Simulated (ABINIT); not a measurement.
Two runs on K2Se (Fm-3m).

```xyz
3
Lattice="0.0000 3.8380 3.8380 3.8380 0.0000 3.8380 3.8380 3.8380 0.0000" Properties=species:S:1:pos:R:3 pbc="T T T"
K     1.9190    1.9190    1.9190
K     5.7570    5.7570    5.7570
Se    0.0000    0.0000    0.0000
```

The cell and positions come from the Crystallography Open Database and are kept as given unless a step says otherwise.

The first (ABINIT, G0W0 on LDA, norm-conserving files, 2×2×2 mesh, 95 bands, screening to 106.1 eV, Godby-Needs plasmon pole) moved the gap on the mesh from 1.90 eV to 3.10 eV.

What gap does the second give (ABINIT, evGW0 on LDA, norm-conserving files, 2×2×2 mesh, 95 bands, screening to 106.1 eV, Godby-Needs plasmon pole, carried to self-consistency)?

3.28 eV, that is +0.17 eV from the first. Updating the levels in G widens the gap a little.

The 2×2×2 mesh is coarse for this cell, which bears on the long-range parts of exchange and screening.

The many-body steps are scalar-relativistic: spin-orbit coupling is not in them.

Measured cost of this study's runs, whether or not they are used above (ABINIT, LDA, K2Se, 3 atoms, cutoff 48 Ha), on shared hosts:

| run | k-mesh | bands | screening cutoff | frequencies | hardware | runs | wall time |
| --- | --- | --- | --- | --- | --- | --- | --- |
| SCF | 6×6×6 | – | – | – | 4 MPI ranks of Arm Neoverse V1 | 1 | 58 s |
| states at fixed density | 2×2×2 | 103 | – | – | 3 MPI ranks of Arm Neoverse V1 | 1 | 46 s |
| screening | 2×2×2 | 95 | 3.9 Ha | plasmon pole | 4 MPI ranks of Arm Neoverse V1 | 1 | 18 s |
| G0W0 self-energy | 2×2×2 | 95 | 3.9 Ha | plasmon pole | 4 MPI ranks of Arm Neoverse V1 | 1 | 8.7 s |
| evGW0 self-energy, one cycle | 2×2×2 | 95 | 3.9 Ha | plasmon pole | 4 MPI ranks of Arm Neoverse V1 | 3 | 18 to 19 s each |

Each time is that of one step. Some steps read the files of earlier runs, which need not all be listed here.

[Paths, hosts, dates, memory and timing lines, banners, echoed tables and standing remarks are left out of the program output.]

[Logs are printed without paths, hosts, clocks, repeated set-up lines and the standing remarks that a program may print on its own settings, such as how far it seeks lower states.]

[Runs of the session that timed out or met a known fault of the program may be left out.]

[Hosts, paths, dates, database ids (printed as entryN), source tags and the programs' standing remarks are cut or masked in the printed files.]

[G0W0 gaps are taken among the corrected bands and points alone; a level outside them can change the order at an edge.]

[Where the unnamed code stands beside ABINIT at settings called matched, ABINIT's density can come from a denser mesh and the files from another edition; pairs whose starting gaps differed by over 0.03 eV were left out, so agreement reads better than it is.]
